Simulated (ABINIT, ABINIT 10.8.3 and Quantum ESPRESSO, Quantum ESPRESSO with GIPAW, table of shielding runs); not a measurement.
**CaF2 (Fluorite) in space group Fm-3m: GIPAW and the converse approach side by side**

Wanted: shieldings of CaF2 (Fluorite) in space group Fm-3m from two unrelated programs, to see how far they agree.

Program: ABINIT 10.8.3 and Quantum ESPRESSO with GIPAW. Level of theory: DFT, plane-wave PAW; levels as the steps name them. Results are calculated unless marked as measured.

Most raw output is cut from this account.

**1. Set-up**

It takes space group Fm-3m (No. 225, cubic). Conventional cell: a = 5.462 Å, b = 5.462 Å, c = 5.462 Å, α = 90.00°, β = 90.00°, γ = 90.00°. Ca has 8 F at 2.37 Å nearest. F has 4 Ca at 2.37 Å nearest. Farther neighbours and most contacts between anions are not listed.

**2. GIPAW: ground state**

GIPAW goes first: it uses the crystal's symmetry and gives all sites in one run.

A patched development version of Quantum ESPRESSO; PAW files made with ld1.x from the pslibrary 1.0.0 recipes.

Input file scf.in:

```
&control
  calculation = 'scf'
  prefix = 'x'
  outdir = './tmp/'
  pseudo_dir = './'
/
&system
  ibrav = 0
  nat = 3
  ntyp = 2
  ecutwfc = 55
  ecutrho = 330
  nbnd = 14
/
&electrons
  conv_thr = 1.0d-10
  mixing_beta = 0.7
  electron_maxstep = 100
/
ATOMIC_SPECIES
  Ca 40.078 Ca.pbe-spn-kjpaw_psl.1.0.0-gipaw.UPF
  F 18.998 F.pbe-n-kjpaw_psl.1.0.0-gipaw.UPF
CELL_PARAMETERS angstrom
  0.00000000 2.73100000 2.73100000
  2.73100000 0.00000000 2.73100000
  2.73100000 2.73100000 0.00000000
ATOMIC_POSITIONS crystal
  Ca 0.00000000 0.00000000 0.00000000
  F 0.75000000 0.75000000 0.75000000
  F 0.25000000 0.25000000 0.25000000
K_POINTS automatic
  8 8 8 0 0 0
```

Started as:

```sh
$ mpirun -np 4 pw.x -nk 4 -in scf.in > scf.out
```

The job ended after 11 s (4 MPI ranks of Arm Neoverse V1, shared host; peak memory 0.41 GiB).

**3. GIPAW: response**

Input file nmr.in:

```
&inputgipaw
  job = 'nmr'
  prefix = 'x'
  tmp_dir = './tmp/'
  restart_mode = 'from_scratch'
  verbosity = 'low'
  q_gipaw = 0.01
  spline_ps = .true.
  conv_threshold = 1.0d-11
  use_nmr_macroscopic_shape = .false.
  pawproj(1) = .true.
  pawproj(2) = .true.
/
```

Started as:

```sh
$ mpirun -np 4 gipaw.x -in nmr.in > nmr.out
```

It took 1.9 min on 4 MPI ranks; peak memory 0.27 GiB; 7.4 min of CPU time.

**4. Converse method: dipole on Ca1; PBE, zora 0, 22 Ha, 4×4×4 (4 shifts)**

A nuclear dipole of one atomic unit is put on one atom. The ground state with the dipole is followed by the k-derivatives of the wave functions, and the induced orbital moment, with its sign turned, is the shielding tensor applied to the dipole's direction; the site's symmetry gives the rest. The dipole breaks time reversal, so the whole zone is sampled. JTH 2.0 datasets hold the cores' Lamb term.

Input file run.abi:

```
ndtset 2
acell 3*1.0 Angstrom
rprim
  0.00000000 2.73100000 2.73100000
  2.73100000 0.00000000 2.73100000
  2.73100000 2.73100000 0.00000000
natom 3
ntypat 2
znucl 20 9
typat 1 2 2
xred
  0.00000000 0.00000000 0.00000000
  0.75000000 0.75000000 0.75000000
  0.25000000 0.25000000 0.25000000
pseudos "Ca_PBE_JTH.xml, F_PBE_JTH.xml"
ecut 22
pawecutdg 44
pawovlp -1
kptopt 3
ngkpt 4 4 4
nshiftk 4
shiftk 0.5 0.5 0.5  0.5 0 0  0 0.5 0  0 0 0.5
nband 12
occopt 1
nsym 1
symmorphi 0
istwfk *1
chkprim 0
chksymbreak 0
chksymtnons 0
optforces 0
optstress 0
pawcpxocc 2
usexcnhat 0
paral_atom 0
paral_kgb 0
prtden 0
prteig 0
prtebands 0
prtgsr 0
natnd 1
iatnd 1
atndlist 1 0 0
tolvrs1 1d-11
nstep1 50
rfddk2 1
rfdir2 1 1 1
iscf2 -3
getwfk2 -1
orbmag2 2
tolwfr2 1d-18
nstep2 30
prtwf2 0
```

Started as:

```sh
$ abinit run.abi > log
```

Along the dipole the shielding is 1133.9 ppm. The Chern vector, which should vanish, has length 1.3e-08.

**5. Converse method: dipole on Ca1; PBE, zora 0, 22 Ha, 3×3×3 (4 shifts)**

Against the first converse run the mesh is changed, to see how fast the orbital moment converges.

run.abi, as its differences from that of step 4:

```diff
@@ -19,3 +19,3 @@
 kptopt 3
-ngkpt 4 4 4
+ngkpt 3 3 3
 nshiftk 4
```

Started as:

```sh
$ abinit run.abi > log
```

Along the dipole the shielding is 1133.9 ppm. The Chern vector, which should vanish, has length 1.2e-08.

**6. Converse method: dipole on Ca1; LDA, zora 0, 22 Ha, 3×3×3 (4 shifts)**

Against the PBE run at zora 0 on the same mesh, the functional is changed.

run.abi, as its differences from that of step 5:

```diff
@@ -14,3 +14,3 @@
   0.25000000 0.25000000 0.25000000
-pseudos "Ca_PBE_JTH.xml, F_PBE_JTH.xml"
+pseudos "Ca_LDA_JTH.xml, F_LDA_JTH.xml"
 ecut 22
```

Started as:

```sh
$ abinit run.abi > log
```

Along the dipole the shielding is 1106.8 ppm. The Chern vector, which should vanish, has length 1.1e-08.

**7. Cost against result**

The runs with the dipole on the other atom differ from those above in iatnd alone.

```csv
level,dipole on,shielding along it (ppm),Chern vector
"PBE, zora 0, 22 Ha, 4×4×4 (4 shifts)",Ca1,1133.9,1.3e-08
"PBE, zora 0, 22 Ha, 4×4×4 (4 shifts)",F2,211.2,1.2e-08
"PBE, zora 0, 22 Ha, 3×3×3 (4 shifts)",Ca1,1133.9,1.2e-08
"PBE, zora 0, 22 Ha, 3×3×3 (4 shifts)",F2,211.7,2.3e-08
"LDA, zora 0, 22 Ha, 3×3×3 (4 shifts)",Ca1,1106.8,1.1e-08
"LDA, zora 0, 22 Ha, 3×3×3 (4 shifts)",F2,189.0,2.9e-08
```

Isotropic shieldings in ppm, all without the macroscopic shape term. Core time is summed over the runs of a row, on shared hosts.

```csv
method,functional,relativity,cutoff,mesh,core time,σ Ca1,σ F2
GIPAW,PBE,scalar,55 Ry,8×8×8,8.2 min,1137.2,212.3
converse,PBE,zora 0,22 Ha,"4×4×4, 4 shifts",-,1133.9,211.2
converse,PBE,zora 0,22 Ha,"3×3×3, 4 shifts",-,1133.9,211.7
converse,LDA,zora 0,22 Ha,"3×3×3, 4 shifts",-,1106.8,189.0
```

**8. What came out**

- σ_iso of 43Ca (Ca1), GIPAW: 1137.2 ppm
- σ_iso of 43Ca (Ca1), converse, zora 0: 1133.9 ppm
- σ_iso of 19F (F2), GIPAW: 212.3 ppm
- σ_iso of 19F (F2), converse, zora 0: 211.2 ppm

What this shows: Without spin-orbit coupling the converse values lie -3.3 ppm (Ca1) and -1.1 ppm (F2) from GIPAW's. From mesh 3×3×3, 4 shifts to 4×4×4, 4 shifts the converse values move by -0.0 ppm (Ca1) and -0.5 ppm (F2). LDA in place of PBE moves Ca1 by -27.2 ppm and F2 by -22.6 ppm. GIPAW's log counts at most 1 level as not converged, no more than its empty bands; which ones isn't printed. This build of gipaw.x prints that it isn't audited and that its numbers are no references by themselves. GIPAW's mesh and the cutoffs were not varied. Atoms are fixed at the given structure, with no thermal motion. The shape term of a sphere, left out, would add about 8 ppm to every shielding, by GIPAW's valence susceptibility.

[Logs are printed without paths, hosts, clocks, repeated set-up lines and the standing remarks that a program may print on its own settings, such as how far it seeks lower states.]

[Hosts, paths, dates, database ids (printed as entryN), source tags and the programs' standing remarks are cut or masked in the printed files.]

[This study's Quantum ESPRESSO runs used a patched development version (8.0dev).]
